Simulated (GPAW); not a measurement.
**Angle-resolved view of the (100) face of wurtzite CdS (8-atom slab)**

Wanted: the bands by layer, the work function or ionisation potential, and valence spectra of the (100) face of wurtzite CdS (8-atom slab). Spin–orbit coupling is left out of the bands unless a step names it.

Program: GPAW 26.7.0. Level of theory: DFT, PBEsol, PAW datasets of GPAW, plane waves, scalar-relativistic. Results are calculated unless marked as measured.

**1. The starting structure**

The cell holds 8 atoms: 4 Cd and 4 S. Its edges and angles: a = 4.150 Å, b = 6.737 Å, c = 17.792 Å, α = 90.0°, β = 90.0°, γ = 90.0°. It derives from CdS. How the cell was made: stoichiometric; both faces alike; atoms in the cell: 8. Regions: L1, 2 atoms (1 Cd and 1 S); L2, 2 atoms (1 Cd and 1 S); L3, 2 atoms (1 Cd and 1 S); rest, 2 atoms (1 Cd and 1 S). Vacuum lies along c.

Structure file:

```xyz
8
Lattice="4.1500 0.0000 0.0000 0.0000 6.7370 0.0000 0.0000 0.0000 17.7920" Properties=species:S:1:pos:R:3
Cd    2.0750    3.3685   11.2920
S     2.0750    0.8421   11.2920
Cd    4.1500    0.0000   10.0940
S     4.1500    4.2106   10.0940
Cd    4.1500    3.3685    7.6980
S     4.1500    0.8421    7.6980
Cd    2.0750    0.0000    6.5000
S     2.0750    4.2106    6.5000
```

**2. Relaxing the atoms**

Levels and vacuum steps follow bond lengths, so the atoms are relaxed first.

Input file run.py:

```python
import json
import numpy as np
from ase import Atoms
from ase.parallel import paropen
from gpaw import GPAW, PW, FermiDirac, Mixer, MixerDif, setup_paths
from ase.constraints import FixAtoms
from ase.optimize import BFGS

setup_paths.insert(0, '.')
atoms = Atoms(['Cd', 'S', 'Cd', 'S', 'Cd', 'S', 'Cd', 'S'],
              cell=[[4.15, 0.0, 0.0], [0.0, 6.737, 0.0], [0.0, 0.0, 17.792007]],
              scaled_positions=[[0.5, 0.5, 0.634667], [0.5, 0.125, 0.634667], [1.0, 0.0, 0.567334], [1.0, 0.625, 0.567334], [1.0, 0.5, 0.432666], [1.0, 0.125, 0.432666], [0.5, 0.0, 0.365333], [0.5, 0.625, 0.365333]],
              pbc=(True, True, True))
params = dict(mode=PW(420),
              xc='PBEsol',
              kpts={'size': (6, 4, 1), 'gamma': True},
              occupations=FermiDirac(0.02),
              nbands=-8,
              maxiter=200,
              txt='gs.txt',
              mixer=Mixer(0.05, 8, 80))
atoms.calc = calc = GPAW(**params)
opt = BFGS(atoms, trajectory='relax.traj', logfile='relax.log')
done = opt.run(fmax=0.03, steps=45)
atoms.get_potential_energy()
ef = calc.get_fermi_level()
nk, ns = len(calc.get_ibz_k_points()), calc.get_number_of_spins()
out = dict(free=atoms.get_potential_energy(force_consistent=True), ef=ef, nel=calc.get_number_of_electrons(), cell=atoms.cell[:], frac=atoms.get_scaled_positions(wrap=False),
           eig=[[calc.get_eigenvalues(k, s) for k in range(nk)] for s in range(ns)], forces=atoms.get_forces(apply_constraint=False), done=bool(done))
out['v'] = calc.get_electrostatic_potential().mean(axis=(0, 1))
with paropen('out.json', 'w') as f:
    json.dump(out, f, default=lambda a: a.tolist())
```

Started as:

```console
gpaw-setup -f PBEsol Cd > setup.log
gpaw-setup -f PBEsol S > setup.log
OMP_NUM_THREADS=1 mpirun -n 4 gpaw python run.py > run.log
```

Numbers of over 12 decimals in the logs are rounded to 6 here.

The program printed:

```text
__  _  _
 | _ |_)|_||  |
 |__||  | ||/\| - 26.7.0

units:  Angstrom and eV
cores:  4
OpenMP: True

Versions:

Paths:

Git-hashes:

OMP_NUM_THREADS: 1

Environment variables:
  GPAW_CPUPY:          False
  GPAW_DEBUG:          False
  GPAW_MPI_BACKEND:    cgpaw
  GPAW_MPI_OPTIONS:    None
  GPAW_NO_C_EXTENSION: False
  GPAW_NO_GPU_MPI:     False
  GPAW_TRACE:          False
  GPAW_USE_GPUS:       False

Input parameters:
  mode=PW(ecut=420.0),
  kpts=MonkhorstPack(size=(6, 4, 1), gamma=True),
  maxiter=200,
  mixer=Pulay(name='pulay', nmaxold=8, beta=0.05, weight=80, sigma=0.015, g_ss=None),
  nbands=-8,
  occupations=Occupations(name='fermi-dirac', width=0.02, fixmagmom=False),
  xc=XC(name='PBEsol')

Diagonalizing LCAO Hamiltonian
Converting LCAO to pw mode
     .---------.
    /|         |
   / |         |
  /  |         |
 *   |         |
 |   |         |
 |   |         |
 |   |         |
 |   |         |
 |   |         |
 |   |  Cd     |
 |  S|         |
 |   | S       |
 |   |         |
 CdCd|         |
 |   |   S     |
 S   |         |
 |   |         |
 |   |Cd       |
 |   |         |
 |   |         |
 |   |         |
 |   .---------.
 |  /         /
 | /         /
 |/         /
 *---------*

Atoms  # Å, Bohr magnetons
|   | symbol |        x |        y |         z |    initial magnetic moments |
|---|--------|----------|----------|-----------|-----------------------------|
| 0 |     Cd | 2.075000 | 3.368500 | 11.292000 | ( 0.0000,  0.0000,  0.0000) |
| 1 |      S | 2.075000 | 0.842125 | 11.292000 | ( 0.0000,  0.0000,  0.0000) |
| 2 |     Cd | 4.150000 | 0.000000 | 10.094010 | ( 0.0000,  0.0000,  0.0000) |
| 3 |      S | 4.150000 | 4.210625 | 10.094010 | ( 0.0000,  0.0000,  0.0000) |
| 4 |     Cd | 4.150000 | 3.368500 |  7.697997 | ( 0.0000,  0.0000,  0.0000) |
| 5 |      S | 4.150000 | 0.842125 |  7.697997 | ( 0.0000,  0.0000,  0.0000) |
| 6 |     Cd | 2.075000 | 0.000000 |  6.500007 | ( 0.0000,  0.0000,  0.0000) |
| 7 |      S | 2.075000 | 4.210625 |  6.500007 | ( 0.0000,  0.0000,  0.0000) |

Unit cell  # Å
| periodic |        x |        y |         z |   lengths |    angles |
|----------|----------|----------|-----------|-----------|-----------|
|      yes | 4.150000 | 0.000000 |  0.000000 |  4.150000 | 90.000000 |
|      yes | 0.000000 | 6.737000 |  0.000000 |  6.737000 | 90.000000 |
|      yes | 0.000000 | 0.000000 | 17.792007 | 17.792007 | 90.000000 |

Number of symmetries: 2
Symmetry operations  # r_c * U_cc + t_c -> r_c
|   | kind |            matrix            |
|---|------|------------------------------|
| 0 |  E   |  1, 0, 0,  0, 1, 0,  0, 0, 1 |
| 1 |  σ   | -1, 0, 0,  0, 1, 0,  0, 0, 1 |

BZ-sampling:
  Number of BZ points: 24
  Number of IBZ points: 12

  Monkhorst-Pack size: [6, 4, 1]
  Monkhorst-Pack shift: [0.083333, 0.125, 0.0]

K-points  # in reciprocal-cell coordinates
|     |                                coordinates |     weight |
|-----|--------------------------------------------|------------|
|   0 | (  0.00000000,   0.00000000,   0.00000000) | 0.04166667 |
|   1 | (  0.00000000,   0.25000000,   0.00000000) | 0.08333333 |
|   2 | (  0.00000000,   0.50000000,   0.00000000) | 0.04166667 |
|   3 | (  0.16666667,   0.00000000,   0.00000000) | 0.08333333 |
|   4 | (  0.16666667,   0.25000000,   0.00000000) | 0.16666667 |
|   5 | (  0.16666667,   0.50000000,   0.00000000) | 0.08333333 |
|   6 | (  0.33333333,   0.00000000,   0.00000000) | 0.08333333 |
|   7 | (  0.33333333,   0.25000000,   0.00000000) | 0.16666667 |
|   8 | (  0.33333333,   0.50000000,   0.00000000) | 0.08333333 |
|   9 | (  0.50000000,   0.00000000,   0.00000000) | 0.04166667 |
| ... |                                            |            |
|  11 | (  0.50000000,   0.50000000,   0.00000000) | 0.04166667 |

Plane wave coefficients: 9750
Cutoff: 420.0 eV

Spin-components: 1 (collinear spins)
Bands:           44
Projectors:      44
Spin-degeneracy: 2
Datatype:        complex128

  Storage: CPU
  Wave functions: 81_683_712 bytes (20_420_928 per core)
  Projectors: 51_980_544 bytes (12_995_136 per core)

Parallelization:
  kpt:    4
  domain: 1
  band:   1

Density:
  Valence electrons: 72.0
  Components: 1
  Grid points: [20 32 90]
  Charge: 0.0  # |e|

Potential:
  Grid points: [20 32 90]

species:
  Cd:
    name:    Cadmium
    Z:       48.0
    valence: 12
    core:    36
    charge:  0.0  # [|e|]
    compensation charges:
      type: gauss
      rc: 0.38  # [Å]
      lmax: 2
    cutoffs:
      filter: 2.12  # [Å]
      core: 2.62  # [Å]
    projectors
    | kind |    occ | energy [eV] | rcut [Å] |
    |------|--------|-------------|----------|
    |   5s |  2.000 |      -5.696 |    1.191 |
    |   5p |  0.000 |      -1.145 |    1.228 |
    |   4d | 10.000 |     -11.735 |    1.164 |
    |    s |        |      21.516 |    1.191 |
    |    p |        |      26.066 |    1.228 |
    |    d |        |      15.476 |    1.164 |

    Using partial waves for Cd as LCAO basis

  S:
    name:    Sulfur
    Z:       16.0
    valence: 6
    core:    10
    charge:  0.0  # [|e|]
    compensation charges:
      type: gauss
      rc: 0.24  # [Å]
      lmax: 2
    cutoffs:
      filter: 1.77  # [Å]
      core: 1.66  # [Å]
    projectors
    | kind |    occ | energy [eV] | rcut [Å] |
    |------|--------|-------------|----------|
    |   3s |  2.000 |     -17.192 |    0.974 |
    |   3p |  4.000 |      -6.978 |    0.979 |
    |    s |        |      10.020 |    0.974 |
    |    p |        |      20.234 |    0.979 |
    |    d |        |       0.000 |    0.900 |

    Using partial waves for S as LCAO basis

Reference energy: -651770.038718  # eV

eigensolver:
  PPCG
  Converge bands: occupied
  niter=2

density mixing:
  Pulay-Mixer
  Linear mixing parameters: 0.05
  Old densities: 8
  Fourier metric: weight=80, sigma=0.015

occupation numbers:
  Fermi-Dirac:
    width: 0.0200  # eV

poisson solver:
  ecut: 3360.0  # eV

xc functional:
  name: PBEsol with 2 nearest neighbor stencil

Initialization done in: 1.274 s

convergence criteria:
- Maximum [total energy] change in last 3 cyles: 0.0005 eV / valence electron
- Maximum integral of absolute [dens]ity change: 0.0001 electrons / valence electron
- Maximum integral of absolute [eigenst]ate change: 4e-08 eV^2 / valence electron
maximum number of iterations: 200

SCF iterations
|iter     |     time |      energy | eigst |  dens |
|---------|----------|-------------|-------|-------|
|iter:   1|       0s |  -28.339652 | -0.53 |       |
|iter:   2|       2s |  -27.701612 | -1.69 | -1.08 |
|iter:   3|       4s |  -25.626556 | -0.97 | -1.13 |
[...]
|S  |   S     |
[...]
|   .---------.
 |  /         /
 | /         /
 |/         /
 *---------*

Atoms  # Å, Bohr magnetons
|   | symbol |        x |         y |         z |    initial magnetic moments |
|---|--------|----------|-----------|-----------|-----------------------------|
[...]
| 6 |     Cd | 2.075000 | -0.254914 |  7.195349 | ( 0.0000,  0.0000,  0.0000) |
| 7 |      S | 2.075000 |  4.220288 |  6.391899 | ( 0.0000,  0.0000,  0.0000) |

Unit cell  # Å
| periodic |        x |        y |         z |   lengths |    angles |
|----------|----------|----------|-----------|-----------|-----------|
|      yes | 4.150000 | 0.000000 |  0.000000 |  4.150000 | 90.000000 |
|      yes | 0.000000 | 6.737000 |  0.000000 |  6.737000 | 90.000000 |
|      yes | 0.000000 | 0.000000 | 17.792007 | 17.792007 | 90.000000 |

Initialization done in: 0.443 s

convergence criteria:
- Maximum [total energy] change in last 3 cyles: 0.0005 eV / valence electron
- Maximum integral of absolute [dens]ity change: 0.0001 electrons / valence electron
- Maximum integral of absolute [eigenst]ate change: 4e-08 eV^2 / valence electron
maximum number of iterations: 200

SCF iterations
|iter     |     time |      energy | eigst |  dens |
|---------|----------|-------------|-------|-------|
|iter:   1|     420s |  -26.446063c| -3.35 |       |
[...]
|iter:   8|     432s |  -26.445601c| -7.31 | -4.34c|
|iter:   9|     434s |  -26.445601c| -7.59c| -4.37c|

Converged in 9 steps
SCF loop duration: 15.432 s (1.715 s/step)
Energy contributions relative to reference atoms: (reference = -651770.038718)

Energy contributions:
  Kinetic:          64.835048
  Coulomb:         -59.235013
  Zero:              0.746936
  External:          0.000000
  Xc:              -32.792572
  Entropy:          -0.000000
  Spinorbit:         0.000000
  ----------------------------
  Free energy:     -26.445601
  Extrapolated:    -26.445601

dipole moment: (-53.951443, -8.139142, 0.000876)  # |e|*Ang

Fermi level: -1.204
Eigenvalues  # (at kpt = [0.000, 0.000, 0.000])
| band index |      eig [eV] | occ [0-2] |
|------------|---------------|-----------|
[...]
|        ... |               |           |
[...]
Gap: 1.591 eV
Transition (v -> c):
  (s=0, k=0, n=35, [0.00, 0.00, 0.00]) -> (s=0, k=0, n=36, [0.00, 0.00, 0.00])
No difference between direct/indirect transitions

Forces  # eV/Ang
|       x |        y |        z |
|---------|----------|----------|
[...]
Force computation time: 0.373  # s
     .---------.
    /|         |
   / |         |
  /  |         |
 *   |         |
[...]
|  S| SCd     |
[...]
Cd  |    Cd   |
[...]
| Cd|         |
 |S  |   S     |
[...]
|   .---------.
 |  /         /
 | /         /
 |/         /
 *---------*

Atoms  # Å, Bohr magnetons
|   | symbol |        x |         y |         z |    initial magnetic moments |
|---|--------|----------|-----------|-----------|-----------------------------|
| 0 |     Cd | 2.075000 |  3.107941 | 10.591731 | ( 0.0000,  0.0000,  0.0000) |
| 1 |      S | 2.075000 |  0.855011 | 11.416183 | ( 0.0000,  0.0000,  0.0000) |
| 2 |     Cd | 4.150000 |  0.134031 | 10.261922 | ( 0.0000,  0.0000,  0.0000) |
| 3 |      S | 4.150000 |  4.327723 | 10.007928 | ( 0.0000,  0.0000,  0.0000) |
| 4 |     Cd | 4.150000 |  3.502531 |  7.530085 | ( 0.0000,  0.0000,  0.0000) |
| 5 |      S | 4.150000 |  0.959223 |  7.784079 | ( 0.0000,  0.0000,  0.0000) |
| 6 |     Cd | 2.075000 | -0.260559 |  7.200276 | ( 0.0000,  0.0000,  0.0000) |
| 7 |      S | 2.075000 |  4.223511 |  6.375824 | ( 0.0000,  0.0000,  0.0000) |

Unit cell  # Å
| periodic |        x |        y |         z |   lengths |    angles |
|----------|----------|----------|-----------|-----------|-----------|
|      yes | 4.150000 | 0.000000 |  0.000000 |  4.150000 | 90.000000 |
|      yes | 0.000000 | 6.737000 |  0.000000 |  6.737000 | 90.000000 |
|      yes | 0.000000 | 0.000000 | 17.792007 | 17.792007 | 90.000000 |

Initialization done in: 0.441 s

convergence criteria:
- Maximum [total energy] change in last 3 cyles: 0.0005 eV / valence electron
- Maximum integral of absolute [dens]ity change: 0.0001 electrons / valence electron
- Maximum integral of absolute [eigenst]ate change: 4e-08 eV^2 / valence electron
maximum number of iterations: 200

SCF iterations
|iter     |     time |      energy | eigst |  dens |
|---------|----------|-------------|-------|-------|
|iter:   1|     436s |  -26.451719c| -2.90 |       |
|iter:   2|     438s |  -26.450751c| -4.45 | -2.71 |
|iter:   3|     440s |  -26.448058c| -3.55 | -2.79 |
|iter:   4|     441s |  -26.448036c| -5.04 | -3.22 |
|iter:   5|     443s |  -26.447754c| -4.96 | -3.33 |
|iter:   6|     445s |  -26.447730c| -6.07 | -3.39 |
|iter:   7|     446s |  -26.447666c| -5.28 | -3.48 |
|iter:   8|     448s |  -26.447664c| -6.44 | -3.91 |
|iter:   9|     450s |  -26.447662c| -6.56 | -3.93 |
|iter:  10|     452s |  -26.447660c| -7.34 | -4.17c|
|iter:  11|     453s |  -26.447659c| -7.75c| -4.34c|

Converged in 11 steps
SCF loop duration: 18.937 s (1.722 s/step)
Energy contributions relative to reference atoms: (reference = -651770.038718)

Energy contributions:
  Kinetic:          64.111261
  Coulomb:         -58.664770
  Zero:              0.748084
  External:          0.000000
  Xc:              -32.642236
  Entropy:          -0.000000
  Spinorbit:         0.000000
  ----------------------------
  Free energy:     -26.447659
  Extrapolated:    -26.447659

dipole moment: (-53.949803, -8.199371, 0.000284)  # |e|*Ang

Fermi level: -1.204
Eigenvalues  # (at kpt = [0.000, 0.000, 0.000])
| band index |      eig [eV] | occ [0-2] |
|------------|---------------|-----------|
[...]
|        ... |               |           |
[...]
|         36 |        -0.556 |     0.000 |
|         37 |         0.576 |     0.000 |
|         38 |         1.348 |     0.000 |
|         39 |         1.417 |     0.000 |
|         40 |         2.574 |     0.000 |
|         41 |         2.753 |     0.000 |
|         42 |         3.241 |     0.000 |
|         43 |         3.613 |     0.000 |

Gap: 1.589 eV
Transition (v -> c):
  (s=0, k=0, n=35, [0.00, 0.00, 0.00]) -> (s=0, k=0, n=36, [0.00, 0.00, 0.00])
No difference between direct/indirect transitions

Forces  # eV/Ang
|       x |        y |        z |
|---------|----------|----------|
| 0.00000 |  0.04701 |  0.03928 |  # Cd   0
| 0.00000 | -0.03307 |  0.08076 |  # S    1
| 0.00000 |  0.04559 |  0.00191 |  # Cd   2
| 0.00000 | -0.06017 | -0.05891 |  # S    3
| 0.00000 |  0.04559 | -0.00191 |  # Cd   4
| 0.00000 | -0.06017 |  0.05891 |  # S    5
| 0.00000 |  0.04701 | -0.03928 |  # Cd   6
| 0.00000 | -0.03307 | -0.08076 |  # S    7

Force computation time: 0.373  # s
     .---------.
    /|         |
   / |         |
  /  |         |
 *   |         |
[...]
|   |         |
 |  S| SCd     |
 |   |         |
 Cd  |    Cd   |
 |   |         |
 | Cd|         |
 |S  |   S     |
 |   |         |
 |   |         |
 |   |         |
 |   |         |
 |   |         |
 |   .---------.
 |  /         /
 | /         /
 |/         /
 *---------*

Atoms  # Å, Bohr magnetons
|   | symbol |        x |         y |         z |    initial magnetic moments |
|---|--------|----------|-----------|-----------|-----------------------------|
| 0 |     Cd | 2.075000 |  3.105021 | 10.589334 | ( 0.0000,  0.0000,  0.0000) |
| 1 |      S | 2.075000 |  0.860913 | 11.440650 | ( 0.0000,  0.0000,  0.0000) |
| 2 |     Cd | 4.150000 |  0.133147 | 10.277842 | ( 0.0000,  0.0000,  0.0000) |
| 3 |      S | 4.150000 |  4.325630 | 10.001521 | ( 0.0000,  0.0000,  0.0000) |
| 4 |     Cd | 4.150000 |  3.501647 |  7.514165 | ( 0.0000,  0.0000,  0.0000) |
| 5 |      S | 4.150000 |  0.957130 |  7.790486 | ( 0.0000,  0.0000,  0.0000) |
| 6 |     Cd | 2.075000 | -0.263479 |  7.20267
```

The job ended after 9.2 min (4 MPI ranks of Arm Neoverse V2, shared host).

Relaxation path (22 of 30):

```
step  energy less that of the first step (eV)  largest force (eV/Å)
   1                                   0.0000                1.3088
   2                                  -0.0772                1.2460
   4                                  -0.5640                0.6359
   5                                  -0.6348                0.5738
   7                                  -0.7444                0.5887
   8                                  -0.7893                0.5119
   9                                  -0.8231                0.4971
  11                                  -0.8781                0.2088
  12                                  -0.8873                0.1567
  13                                  -0.8896                0.1523
  15                                  -0.8987                0.1352
  16                                  -0.9009                0.1391
  18                                  -0.9083                0.1442
  19                                  -0.9149                0.1302
  20                                  -0.9210                0.1113
  22                                  -0.9255                0.1176
  23                                  -0.9265                0.1108
  24                                  -0.9285                0.0873
  26                                  -0.9330                0.0851
  27                                  -0.9343                0.0738
  29                                  -0.9356                0.0475
  30                                  -0.9361                0.0220
```

The atoms that moved most (Å):

```
atom     dx      dy      dz  length
 Cd1  0.000  -0.253  -0.674   0.720
 Cd7  0.000  -0.253   0.674   0.720
 Cd3  0.000   0.134   0.212   0.251
 Cd5  0.000   0.134  -0.212   0.251
  S8  0.000   0.019  -0.180   0.181
  S2  0.000   0.019   0.180   0.181
  S4  0.000   0.104  -0.123   0.161
  S6  0.000   0.104   0.123   0.161
```

The relaxed structure:

```cif
data_structure
_symmetry_space_group_name_H-M 'P 1'
_symmetry_Int_Tables_number 1
_cell_length_a 4.1500
_cell_length_b 6.7370
_cell_length_c 17.7920
_cell_angle_alpha 90.000
_cell_angle_beta 90.000
_cell_angle_gamma 90.000
_cell_volume 497.44
loop_
_atom_site_label
_atom_site_type_symbol
_atom_site_fract_x
_atom_site_fract_y
_atom_site_fract_z
_atom_site_occupancy
Cd1 Cd 0.50000 0.46242 0.59679 1
S2 S 0.50000 0.12776 0.64477 1
Cd3 Cd 0.00000 0.01984 0.57926 1
S4 S 0.00000 0.64042 0.56041 1
Cd5 Cd 0.00000 0.51984 0.42074 1
S6 S 0.00000 0.14042 0.43959 1
Cd7 Cd 0.50000 0.96242 0.40321 1
S8 S 0.50000 0.62776 0.35523 1
```

This step gave:

* free energy: -26.46 eV
* Fermi energy: -1.204 eV
* gap on the k-mesh: 1.582 eV
* ionisation potential, upper face: 5.942 eV
* upper vacuum level less the lowest empty level (Kohn–Sham affinity): 4.359 eV
* ionisation potential, lower face: 5.942 eV

The relaxation ends 117 meV an atom lower, with a reported largest force of 0.022 eV/Å.

(Part 1 of 3 ends here.)

[Logs are printed without paths, hosts, clocks, repeated set-up lines and the standing remarks that a program may print on its own settings, such as how far it seeks lower states.]

[Hosts, paths, dates, database ids (printed as entryN), source tags and the programs' standing remarks are cut or masked in the printed files.]

[Maps of the electrostatic potential energy from the unnamed code leave out the sawtooth potential of an applied field or a dipole correction, so their vacuum need not be flat; work functions include it.]
